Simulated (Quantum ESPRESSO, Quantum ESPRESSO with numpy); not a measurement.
## K2Se: |S| of electrons against n = N_ionised, fitted and tested on a withheld row

System: K2Se, 2 K and 1 Se in the cell, space group Fm-3m. Cell as run: a = 5.237, b = 5.237, c = 5.237 Å, angles 60.0, 60.0, 60.0°, 3 atoms. From the study “What limits the mobility in K2Se”.

Method: DFT LDA, scalar-relativistic, plane waves, GBRV ultrasoft pseudopotentials (Quantum ESPRESSO 7.5). Settings shared by all rows: cutoff 40 Ry, fixed occupations. The relaxation-time mobilities include in-scattering, computed again from the inputs after a first pass without it. The continuum model cannot tell whether a carrier traps itself on a few atoms, as holes do in many halides and oxides. Two models stand side by side: the polaron model dresses the carrier and counts polar modes alone, while the relaxation-time model keeps the bare mass and adds acoustic and impurity scattering, so their mobilities need not agree. Hellwarth's formula also reads low where kT is well under the phonon energy, by about 3kT/2ħω. These are closed-form models on parabolic, isotropic bands, good for trends.

Parabolic valleys; elastic rates added, polar scattering with in-scattering (Rode's ladder).

The table, with one value held back:

```csv
n = N_ionised (cm⁻³),|S| of electrons (μV/K)
1.000e15,935
1.000e16,?
1.000e17,548
1.000e18,363
1.000e19,180
1.000e20,55
```

Q: Choose a law, fit it, and give the withheld |S| of electrons (n = N_ionised = 1.000e16 cm⁻³).

**Law.** For a non-degenerate semiconductor the Seebeck coefficient moves by (k/e) ln 10 = 198 μV/K for each decade of carriers, a straight line in log10 n. Only rows with |S| over 200 μV/K (a picked bound, near the onset of degeneracy) and past any maximum of |S| are used. In symbols, S = c0 + c1 log10 n, with |S| of electrons in μV/K.

**Fit.** Least squares on 3 rows: the means are 16.6667 for log10 n and 615.333 for the value; the sums about the means are Sxx = 4.66667 and Sxy = -891.667. So c1 = Sxy/Sxx = -191.07 and c0 = 615.333 − c1 × 16.6667 = 3799.86.

| n = N_ionised (cm⁻³) | log10 n | computed | fit | computed − fit |
| --- | --- | --- | --- | --- |
| 1.000e15 | 15 | 935 | 933.8 | 1.2 |
| 1.000e17 | 17 | 548 | 551.7 | -3.7 |
| 1.000e18 | 18 | 363 | 360.6 | 2.4 |

The slope is -191 μV/K a decade, 96 % of the non-degenerate 198.

**Prediction.** At n = N_ionised = 1.000e16 cm⁻³, log10 n = 16, so the law predicts 742.7 μV/K. The computed value is 738 μV/K, 4.7 below the prediction (0.6 % of it). The row lies between fitted rows, so this is an interpolation.

Measured cost of this study's runs, whether or not they are used above (LDA, K2Se, 3 atoms, cutoff 40 Ry), on shared hosts:

| program | run | k-mesh | dense mesh | hardware | runs | wall time |
| --- | --- | --- | --- | --- | --- | --- |
| Quantum ESPRESSO's pw.x | SCF | 4×4×4 | – | 4 MPI ranks of Arm Neoverse V2 | 5 | 4.5 to 13 s each |
| Quantum ESPRESSO's pw.x | cell relaxation | 6×6×6 | – | 4 MPI ranks of Arm Neoverse V2 | 1 | 70 s |
| Quantum ESPRESSO's pw.x | SCF | 6×6×6 | – | 4 MPI ranks of Arm Neoverse V2 | 1 | 11 s |
| Quantum ESPRESSO's pw.x | states at fixed density | 14×14×14 | 14×14×14 | 4 MPI ranks of Arm Neoverse V2 | 1 | 53 s |
| Quantum ESPRESSO's pw.x | bands at fixed density | – | – | 4 MPI ranks of Arm Neoverse V2 | 8 | 2.8 to 51 s each |
| Quantum ESPRESSO's pw.x | relaxation of atoms | 4×4×4 | – | 4 MPI ranks of Arm Neoverse V2 | 2 | 37 to 44 s each |
| Quantum ESPRESSO's ph.x | phonons by linear response | 6×6×6 | – | 4 MPI ranks of Arm Neoverse V2 | 1 | 2.3 min |
| Quantum ESPRESSO's dynmat.x | zone-centre modes, IR and Raman | 6×6×6 | – | 1 thread of Arm Neoverse V2 | 2 | 0.46 s each |

Each time is that of one step. Some steps read the files of earlier runs, which need not all be listed here.

[Launcher and loader lines and one remark on files are left out of these logs.]

[Logs are printed without paths, hosts, clocks, repeated set-up lines and the standing remarks that a program may print on its own settings, such as how far it seeks lower states.]

[Hosts, paths, dates, database ids (printed as entryN), source tags and the programs' standing remarks are cut or masked in the printed files.]
